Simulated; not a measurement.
# Charge state −1 of Ni_C in C (Fd-3m), part 2 of 2

How does the lattice of C (Fd-3m) respond to Ni_C at charge −1, and which states lie at the filling edge? The model is a cell of 128 host atoms with 1 C taken out and 1 Ni put in.

Plane-wave PAW DFT, PBEsol; relaxation and single points of a defect supercell at fixed charge in a uniform background.

So far: Starting point; Geometry, PBEsol.

## Step 3: Single point on the relaxed structure

Level of this step: plane-wave PAW DFT, PBEsol; single point of a charged defect supercell on the structure relaxed with PBEsol; PAW set soft_1.

The relaxed structure is kept and the sampling changed to a 2×2×2 shifted mesh. This run also reports how far each state near the gap is spread, and the spin density at the nuclei.

The sampling is now a 2×2×2 shifted mesh.

Contents of qm1_M1.point/input.yaml:

```yaml
crystal:
  checkpoint: "../qm1_M1.relax.run"
  host: checkpoint
total_charge: -1
basis:
  ecutwfc: 420
  xc_grid: 2
hamiltonian:
  xc: pbesol
  pseudopotentials: { kind: paw, paw: { folder: soft_1 }, xc_functional: pbe }
kpoints:
  mp_grid: { grid: [2, 2, 2], shift: [0.5, 0.5, 0.5] }
magnetization:
  spin_polarized: true
  initial_magnetization: 1
  spin_locking: { lock_magnetization: hard }
scf:
  occupations: { method: fermi_dirac, width: 0.01 }
  max_iter: 60
output:
  forces: true
  eigenvalues: true
  charged_corrections:
    epsilon: 5.87
    static_epsilon: 5.87
    defect_position: [0.5, 0.5, 0.5]
  eigenstates: { localisation: true }
  populations: true
  efg: {}
  band_densities: [{ bands: [v1, v1] }, { bands: [c1, c1] }]
  write_density: true
  write_potential: true
  volumetric_format: npy
checkpoint:
  read: "../qm1_M1.relax.run"
  write: "../qm1_M1.point.run"
  compress: false
  write_wavefunctions: false
  write_every: 100000
```

Command:

```sh
dft run input.yaml --threads 4 --pin off --max-ram 7536MiB --backend cpu --events-out ev --progress --plain --runs-dir out
```

Numbers of over 12 decimals in the logs are rounded to 6 here.

The program printed:

```text
[...]
crystal.checkpoint: the structure is that of <dir>, a `relax` run, at its step 12: its result, under pbesol at a charge of -1 e; 128 atoms read, 0 with a starting moment; crystal.structure_sha256 for this input is
[...]
Crystal: 128 atoms, lattice volume = 718.100 Å³
Basis set: ecut = 420 eV, 14163 PW (Γ), exchange–correlation on 144×144×144 points (8 copies of the dense FFT grid, shifted against one another)
Bands: 392, of which v1, the nominal top of the filled ones, is band 264 counted from 1 (263 counted from 0)
Symmetry: 1 space group operations
[...]
k-points: 4 of 8 (time reversal used)
[...]
Stability of the state it starts from, as read at its close in the collinear treatment: not read negative (Ritz values of 1 − χ₀K, real part plus size of imaginary part, from 0.82 to 1.2, by its mixing steps under no symmetry); [...]
Starting moments: Σ|m| = 1 μB on 128 of 128 sites; this step starts from the density that it was given
[...]
iter 1 solved again at ethr=2.08e-5 eV; its pass at ethr=3.10e-3 eV (dr2=1.10e-1 eV) is discarded
[...]
SCF iter  11: F=-37108.221129 eV  HF=-37108.221129 eV  |F-HF|=9.65e-9  |Δ(HF+E_count)|=   5.17e-9  Δρ=8.64e-7 (↑5.56e-7 ↓8.64e-7)  dr2=9.76e-9  dr2_m=2.18e-10  M=1.000 μB ∫|m|=1.119 μB  ethr=1.27e-12  ⟨swp⟩=7.4  Hψ=13329  notcnv=0
SCF 1 converged in 11 iterations: F = -37108.221129 eV  dr2 = 9.76e-9
[...]
SCF converged after 11 iterations
[...]
Magnetization: 1.0000 μB (264.0000 up, 263.0000 down)
Absolute magnetization: 1.1206 μB (∫|ρ↑−ρ↓|, with the PAW one-centre terms)
[...]
Per-site moments (μB) at R_I (Å): [(-3.0529292127611616e-5, 0.634558), (0.000246041, 0.634342), (-5.332314412061548e-5, 0.634342), [... 125 left out ...]
Free energy (F): -37108.221129 eV
[...]
Internal energy: -37108.221110 eV  (E = F + TS)
E sigma→0 (E₀):  -37108.221120 eV
Entropy (-TS):   -0.000019 eV (-0.000 meV/atom)
Fermi energy:    16.259182 (↑ 16.259186, ↓ 16.186260) eV
[...]
--- Forces (eV/Å), atoms counted from 1 ---
  atom   1  C      0.03716663     0.03446061     0.03639345
  atom   2  C     -0.04111016    -0.02658551    -0.04026848
  [... 51 atoms left out ...]
  atom  54  C      0.00365531     0.07578439     0.22391612
  [... 6 atoms left out ...]
  atom  61  C      0.06436174    -0.01874881    -0.10720358
  [... 16 atoms left out ...]
  atom  78  C      0.02584024     0.22758007     0.03034482
  atom  79  C     -0.10942987     0.04731962     0.01474775
  [... 3 atoms left out ...]
  atom  83  C      0.02796747     0.03996589    -0.00391688
  atom  84  C      0.22599534     0.08053148     0.00475824
  atom  85  Ni    -0.01037425     0.01637514    -0.01820628
  atom  86  C     -0.08973456    -0.32587224    -0.08059054
  [... 4 atoms left out ...]
  atom  91  C     -0.10649251    -0.01816173     0.06595874
  [... 17 atoms left out ...]
  atom 109  C      0.01510286     0.04705566    -0.10940121
  [... 19 atoms left out ...]
  max |Σ_I F_I| component: 7.10e-6 eV/Å
--- PAW observables at the nuclei: V_zz in 10²¹ V/m², potentials from the cell's mean, atoms counted from 1 ---
  [... 106 lines on atoms farther from the defect left out ...]
  atom  54  C  V_zz =    -2.258307   η = 0.0454   by run symmetry: allowed
            electrostatic potential = -420.861037 V   contact ρ = 860.143977 e/Å³   contact ρ_s (e/Å³): all electrons +0.195663, valence +0.337068
  [... 12 lines on atoms farther from the defect left out ...]
  atom  61  C  V_zz =    -0.655863   η = 0.2527   by run symmetry: allowed
[...]
atom  78  C  V_zz =    -3.784167   η = 0.2205   by run symmetry: allowed
[...]
atom  79  C  V_zz =    -0.537924   η = 0.6261   by run symmetry: allowed
[...]
atom  83  C  V_zz =    -0.719638   η = 0.1338   by run symmetry: allowed
[...]
atom  84  C  V_zz =    -2.269269   η = 0.0452   by run symmetry: allowed
[...]
atom  85  Ni V_zz =   -19.861259   η = 0.1848   by run symmetry: allowed
[...]
atom  86  C  V_zz =    -4.264872   η = 0.1687   by run symmetry: allowed
[...]
atom  91  C  V_zz =    -0.657151   η = 0.2514   by run symmetry: allowed
[...]
atom 109  C  V_zz =    -0.536886   η = 0.6260   by run symmetry: allowed
[...]
--- Charged-cell corrections in eV (Makov–Payne, q = -1.000 e, ε = 5.870) ---
[...]
E_corr1          = +0.395605  (monopole, q²α_M/2εL)
[...]
--- Band table (eV; the first three rows and the last of 8) ---
[...]
[... further k-points left out ...]
--- Löwdin populations: 128 sites ---
  site symbol       q [e]    m [muB]
     0      C      3.9923    -0.0001
     1      C      3.9924     0.0005
  [... 51 atoms left out ...]
    53      C      4.1701     0.2243
  [... 6 atoms left out ...]
    60      C      3.9939    -0.0067
  [... 16 atoms left out ...]
    77      C      4.2417    -0.0250
    78      C      4.0084     0.0065
  [... 3 atoms left out ...]
    82      C      3.9925    -0.0057
    83      C      4.1707     0.2259
    84     Ni     17.2040     0.3265
    85      C      4.2746     0.0190
  [... 4 atoms left out ...]
    90      C      3.9939    -0.0067
  [... 17 atoms left out ...]
   108      C      4.0085     0.0065
  [... 19 atoms left out ...]
  spilling = 0.003588 (of n_electrons = 527.000000)
--- Band densities, each state counted as filled ---
  window                                       electrons  max residual (eV)  cut levels
  bands: [v1, v1]                    1.000000 + 1.000000             4.9e-4           0
  bands: [c1, c1]                    1.000000 + 1.000000             4.7e-4           0
```

Elapsed: 7 min, on 4 threads of Arm Neoverse V1, shared host; peak memory 5.7 GiB; 26 min of CPU time.

Reading the cycles: dr2 is the Hartree energy of the density residual (eV), the measure of convergence; HF is the Harris–Foulkes estimate of the energy, which meets the free energy F at convergence.

Under PBEsol at a 2×2×2 shifted mesh the largest force component on this structure is 0.33 eV/Å, so it isn't at rest in these settings.

From eigenstates.tsv, first k-point; energies on the run's zero. The participation number counts the atoms that a state is spread over, of 128; bands count from 0.

```tsv
spin	band	energy (eV)	occupation	participation	largest share on	share
down	257	12.920	1.00	48.6	Ni85	0.12
down	258	13.287	1.00	26.6	Ni85	0.18
down	259	13.342	1.00	67.9	Ni85	0.09
down	260	13.454	1.00	2.2	Ni85	0.67
down	261	13.477	1.00	1.9	Ni85	0.72
down	262	15.960	1.00	5.8	Ni85	0.35
down	263	16.739	0.00	5.8	Ni85	0.36
down	264	16.793	0.00	7.5	Ni85	0.32
down	265	18.186	0.00	120.2	C103	0.01
down	266	18.229	0.00	116.7	C120	0.01
down	267	18.254	0.00	114.6	C43	0.02
up	258	13.186	1.00	2.7	Ni85	0.60
up	259	13.228	1.00	2.2	Ni85	0.67
up	260	13.324	1.00	58.1	Ni85	0.10
up	261	13.339	1.00	19.4	Ni85	0.22
up	262	15.881	1.00	6.0	Ni85	0.34
up	263	16.182	1.00	6.2	Ni85	0.33
up	264	16.585	0.00	7.5	Ni85	0.31
up	265	18.178	0.00	119.7	C103	0.01
up	266	18.225	0.00	116.7	C120	0.01
up	267	18.250	0.00	114.8	C43	0.02
up	268	18.268	0.00	114.4	C95	0.01
```

Under PBEsol at the first k-point of a 2×2×2 shifted mesh, the highest filled state is spin up, spread over 6 of 128 atoms, and the lowest empty one, 0.40 eV above it, is spin up, spread over 7 of 128 atoms.

Löwdin populations of the atoms near the centre, and their excess over far atoms of the same element, which can also hold differences between inequivalent host sites (the log counts sites from 0):

```tsv
atom	distance from the centre (Å)	electrons	excess
Ni85	0.15	17.204	-
C84	1.70	4.171	0.178
C54	1.70	4.170	0.178
C78	1.78	4.242	0.249
C86	1.82	4.275	0.282
C91	2.52	3.994	0.001
C61	2.52	3.994	0.001
C109	2.52	4.008	0.016
```

The largest moments in the atoms' spheres: Ni85 0.33, C84 0.08, C54 0.08, C114 0.01, C24 0.01, C86 0.01 μB.

Isotropic hyperfine couplings from the contact spin densities (Fermi contact term with core polarisation, no dipolar part), the largest:

```tsv
atom	isotope	distance from the centre (Å)	contact spin density (e/Å³)	A (MHz)
C84	13C	1.70	0.196	32.7
C54	13C	1.70	0.196	32.6
Ni85	61Ni	0.15	-0.536	31.8
C114	13C	3.89	0.144	24.0
C24	13C	3.90	0.143	23.9
C82	13C	3.88	0.0674	11.2
C22	13C	3.89	0.0668	11.1
C90	13C	3.88	0.0646	10.8
C30	13C	3.89	0.0637	10.6
C79	13C	2.52	0.0575	9.6
```

Spin density in the ac plane at fractional y = 0.500, through the centre, with atoms of C and Ni within 0.45 Å of it.

Values in units of 1e-1 e/Å³, 13 rows by 16 columns, each cell a mean:
```
0.1 0.0 0.0 0.0 0.0 0.0 0.0 0.0 0.0 0.0 0.0 0.0 0.0 0.0 0.0 0.0
0.0 0.1 0.1 0.0 0.0 0.0 0.0 0.0 0.0 0.0 0.0 0.0 0.0 0.0 0.0 0.0
0.0 0.1 0.1 0.0 0.0 0.0 0.0 0.0 0.0 0.0 0.0 0.0 0.0 0.0 0.0 0.0
0.0 0.0 0.0 0.0 0.0 0.0 0.0 0.0 0.1 0.0 0.0 0.0 0.0 0.0 0.0 0.0
0.0 0.0 0.0 0.1 0.1 0.3 0.4 0.4 0.1 0.0 0.0 0.0 0.0 0.0 0.0 0.0
0.0 0.1 0.1 0.0 0.0 0.5 0.3 1.8 1.4 0.0 0.0 0.0 0.0 0.0 0.0 0.0
0.0 0.0 0.0 0.0 0.0 0.1 0.1 2.4 6.6 1.1 0.2 0.0 0.0 0.0 0.0 0.0
0.0 0.0 0.0 0.0 0.0 0.0 0.0 0.0 0.5 0.4 0.4 0.1 0.0 0.0 0.0 0.0
0.0 0.0 0.0 0.0 0.0 0.0 0.0 0.0 0.2 0.6 0.2 0.0 0.0 0.0 0.0 0.0
0.0 0.0 0.0 0.0 0.0 0.0 0.0 0.0 0.0 0.0 0.1 0.0 0.0 0.0 0.0 0.0
0.0 0.0 0.0 0.0 0.0 0.0 0.0 0.0 0.0 0.0 0.1 0.0 0.0 0.1 0.0 0.0
0.0 0.0 0.0 0.0 0.0 0.0 0.0 0.0 0.0 0.1 0.0 0.0 0.1 0.2 0.0 0.0
0.0 0.0 0.0 0.0 0.0 0.0 0.0 0.0 0.0 0.0 0.0 0.0 0.0 0.0 0.0 0.1
```
Columns run along a (10.1 Å), rows up along c (10.1 Å). Atoms in or near the plane, at fractional coordinates: C at (0.00, 0.00), C at (0.00, 0.25), C at (0.00, 0.50), C at (0.00, 0.75), C at (0.25, 0.00), C at (0.25, 0.25), C at (0.25, 0.50), C at (0.25, 0.75), C at (0.50, 0.00), C at (0.50, 0.25), Ni at (0.51, 0.51), C at (0.50, 0.75), C at (0.75, 0.00), C at (0.75, 0.25) and more.

Valence density in the ac plane at fractional y = 0.500, through the centre, with atoms of C and Ni within 0.45 Å of it. It is the smooth field of the valence electrons, not physical close to the nuclei.

Ten steps, logarithmic in the rise over the least value, from '_' (0 e/Å³) to '@' (41 e/Å³), each cell a mean:
```
----::____..::----::____..::----::____..::----::____..::
::--::______..::::::______..::--::______..::--::______..
..::::..______..::::..______..::::..______..::::..______
::::::::......::::::::......::::::::......::::::::......
::::::::::----::::::::::::::--::::::::::::::::::::::::::
----::..::::------::..::::------::..::::------::..::::--
----::____..::----..____..::----::____..::----::____..::
::::::______..::::..______..::::::______..::::::______..
..::::..____..::::::..______..::::..______..::::..______
::::::::......::::::::..::--::::::::........::::::......
--::::::::::----::::::::==####==::::::::--::::::::::::::
----::..::::------::....==%%@@%%--....::------::..::::--
----::..__..::----..____..++%%##==..__..::----::..__..::
::::::______..::::::______..--==::..____..::::::______..
..::::..______..::::..______..::::..______..::::..______
..::::::........::::::........::::::........::::::......
::::::::::::::--::::::::::::::::::::::::::::::::::::::::
----::..::::------::..::::------::::::--------::..::::--
----::____..::----::____..::----::......::----::..__..::
::::::______..::::::______..::--::______..::--::______..
..::::..______..::::..______..::::..______..::::..______
::::::::......::::::::......::::::::........::::::......
::::::::::::::::::::::::::::--::::::::::::::::::::::::::
----::..::::------::..::::------::..::::------::..::::--
```
Columns run along a (10.1 Å), rows up along c (10.1 Å). Atoms in or near the plane, at fractional coordinates: C at (0.00, 0.00), C at (0.00, 0.25), C at (0.00, 0.50), C at (0.00, 0.75), C at (0.25, 0.00), C at (0.25, 0.25), C at (0.25, 0.50), C at (0.25, 0.75), C at (0.50, 0.00), C at (0.50, 0.25), Ni at (0.51, 0.51), C at (0.50, 0.75), C at (0.75, 0.00), C at (0.75, 0.25) and more.

Electrostatic potential energy in the ac plane at fractional y = 0.500, through the centre, with atoms of C and Ni within 0.45 Å of it. With pseudopotentials it is smooth inside the atoms' cores, unlike the true potential.

Ten even steps from '_' (-45 eV) to '@' (14 eV), each cell a mean:
```
__::##@@@@%%--__::##@@@@%%==__::##@@@@%%==__::##@@@@%%==
****%%@@@@@@%%****%%@@@@@@%%##**%%@@@@@@%%****%%@@@@@@%%
%%####@@@@@@@@%%####@@@@@@@@%%####@@@@@@@@%%####@@@@@@@@
%%**==**%%%%%%%%**==**@@%%%%%%**==**%%%%%%%%**==**%%%%%%
++##****##++::++##****%%++--==##****%%++--==##++**##++--
__==%%%%%%++____==%%%%%%++____--%%%%%%++____==%%%%%%++__
__::##@@@@%%--..--##@@@@%%==..::##@@@@%%==__::##@@@@%%==
****%%@@@@@@%%##**%%@@@@@@@@##**%%@@@@@@%%##**%%@@@@@@%%
%%####@@@@@@@@%%##%%@@@@@@@@@@%%%%@@@@@@@@@@####@@@@@@@@
%%**==**%%%%%%##++++%%%%****##%%####%%%%%%%%**==**%%%%%%
++**++**##++--++####%%##**####**##%%%%**--==##****##++--
__==##%%%%++____==%%@@@@**%%@@%%**@@@@++____--%%%%%%++__
__::##@@@@%%--..::##@@@@%%##%%%%**%%@@%%==..::##@@@@%%==
****%%@@@@@@%%##**%%@@@@@@%%##****%%@@@@@@##**%%@@@@@@%%
%%####@@@@@@@@%%####@@@@@@@@@@%%%%@@@@@@@@@@####@@@@@@@@
%%**==**%%%%%%%%**==**@@@@@@@@##**##@@@@@@%%**==**%%%%%%
++##****##++--++##****%%**--++##++++##**==++##****##++--
__==%%%%%%++____--%%%%%%++____--####%%++____==%%%%%%++__
__::##@@@@%%==..::##@@@@%%==__::##@@@@%%==__..##@@@@%%==
****%%@@@@@@%%****%%@@@@@@%%****%%@@@@@@%%**++%%@@@@@@%%
%%####@@@@@@@@%%####@@@@@@@@%%####@@@@@@@@%%####@@@@@@@@
%%**==**%%%%%%%%**==**%%%%%%%%**==**%%%%%%%%**==**%%%%%%
++##****##++--++##****%%++--++##++**##++--++##++++##++--
__==%%%%%%++____==%%%%%%++____--%%%%%%++____==%%%%%%++__
```
Columns run along a (10.1 Å; values clipped at the 3rd and 97th percentile), rows up along c (10.1 Å). Atoms in or near the plane, at fractional coordinates: C at (0.00, 0.00), C at (0.00, 0.25), C at (0.00, 0.50), C at (0.00, 0.75), C at (0.25, 0.00), C at (0.25, 0.25), C at (0.25, 0.50), C at (0.25, 0.75), C at (0.50, 0.00), C at (0.50, 0.25), Ni at (0.51, 0.51), C at (0.50, 0.75), C at (0.75, 0.00), C at (0.75, 0.25) and more.

## Step 4: Results

| Property | Result |
| --- | --- |
| charge | −1 |
| total moment | 1.00 μB, locked in the input |
| energy gained in the first finished relaxation of this state as set up | 13.62 eV, from the randomly displaced start |
| largest displacement from the ideal sites | 0.29 Å |
| neighbours of Ni85 | C 1.72, C 1.73, C 1.79, C 1.79, C 2.43, C 2.43, C 2.43, C 2.43 Å |
| correction by place-levels, image charge and alignment (PBEsol) | 0.20 eV |
| move of Ni85 off its site | 0.15 Å |
| highest filled state at the first k-point | spin up, spread over 6 of 128 atoms |
| lowest empty state at the first k-point | 0.40 eV above it, spin up, spread over 7 of 128 atoms |
| largest moment in an atom's sphere | 0.33 μB on Ni85 |

In words: At charge −1 the cell relaxes by 13.62 eV from its start (a figure that depends in part on that start) in its first finished relaxation; after the last one (PBEsol) atoms stand up to 0.29 Å from the ideal sites; at the first k-point the highest filled state is spread over 6 of 128 atoms and the lowest empty one lies 0.40 eV above it. place-levels (PBEsol) holds charge −1 at 1 μB, and puts (0/−1) at 2.52 eV above the valence top, with a gap of 4.02 eV. The energy fell by 13.618 eV from the randomly displaced start; against the sites as typed, C86 ends farthest off, by 0.29 Å, once the mean shift is taken out. Against a neutral run at the same places, place-levels reads the difference in charge as narrow (1.28 Å where it is widest against the cell, wide from 1.42 Å); the carrier so read can be that of either run. What this leaves open: PBEsol makes the gap too small and tends to spread out bound carriers; force components of up to 0.33 eV/Å remain in a run at the final settings.

[Logs are printed without paths, hosts, clocks, repeated set-up lines and the standing remarks that a program may print on its own settings, such as how far it seeks lower states.]

[Hosts, paths, dates, database ids (printed as entryN), source tags and the programs' standing remarks are cut or masked in the printed files.]

[A defect's name tells the site on which it was built; relaxed atoms can leave that site.]

[For some hosts the program warned that the k-mesh of the response run may be too coarse for force constants and the static dielectric constant; such warnings are not shown here.]
